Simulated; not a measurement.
# GaAs (F-43m): free strain along [001] against strain, fitted and tested on a withheld row

System: GaAs (F-43m), 1 Ga and 1 As in the cell. From the study “GaAs (F-43m): modes against uniaxial strain along [110]”.

Method: DFT PBE, scalar-relativistic, plane waves, PAW; PAW set soft_1. Settings shared by all rows: cutoff 420 eV, 12×12×12 k-mesh, Gaussian occupations, smearing width 0.02 eV. Only the zone centre was solved, so an instability at another wavevector cannot show here.

Stress is positive in compression; energies are extrapolated to zero smearing, and E0 is that at rest; the edges not held and the atoms are relaxed in each cell; all runs use 12×12×12 k points and Gaussian smearing of 0.02 eV.

The table, with one value held back:

| strain (%) | free strain along [001] (%) |
| --- | --- |
| -4 | 1.623 |
| -3 | ? |
| -2 | 0.820 |
| -1 | 0.414 |
| 0 | 0.000 |
| 1 | -0.416 |
| 2 | -0.830 |
| 3 | -1.252 |
| 4 | -1.677 |

**Question.** What free strain along [001] should the row at strain = -3 % hold? Fit a suitable law to the other rows.

**Law.** A free edge answers a strain in proportion at first, so a cubic holds the ratio and its change. In symbols, y = c0 + c1 x + c2 x² + c3 x³, both in %, with free strain along [001] in %.

**Fit.** Least squares on 8 rows gives c0 = 0.001038, c1 = -0.41311, c2 = -0.0017274 and c3 = 4.1999e-5.

| strain (%) | computed | fit | computed − fit |
| --- | --- | --- | --- |
| -4 | 1.623 | 1.6232 | -0.0002 |
| -2 | 0.820 | 0.8200 | 0.0000 |
| -1 | 0.414 | 0.4124 | 0.0016 |
| 0 | 0.000 | 0.0010 | -0.0010 |
| 1 | -0.416 | -0.4138 | -0.0022 |
| 2 | -0.830 | -0.8318 | 0.0018 |
| 3 | -1.252 | -1.2527 | 0.0007 |
| 4 | -1.677 | -1.6764 | -0.0006 |

At zero strain the ratio is −c1 = 0.413, the Poisson ratio for this pair of directions.

**Prediction.** At strain = -3 % the law predicts 1.2237 %. The computed value is 1.223 %, within one unit of its last digit of the prediction. The row lies between fitted rows, so this is an interpolation. The miss is of the size of the rounding of the printed values.

Wall times in the study that this comes from, which may hold more runs than are used here (PBE, GaAs, 2 atoms, k-mesh 12×12×12, cutoff 420 eV), all on 4 threads of Arm Neoverse V2, shared host:

| run | runs | wall time |
| --- | --- | --- |
| cell relaxation | 10 | 3.1 to 21 s each |
| DFPT phonons | 9 | 11 to 50 s each |

[Hosts, paths, dates, database ids (printed as entryN), source tags and the programs' standing remarks are cut or masked in the printed files.]
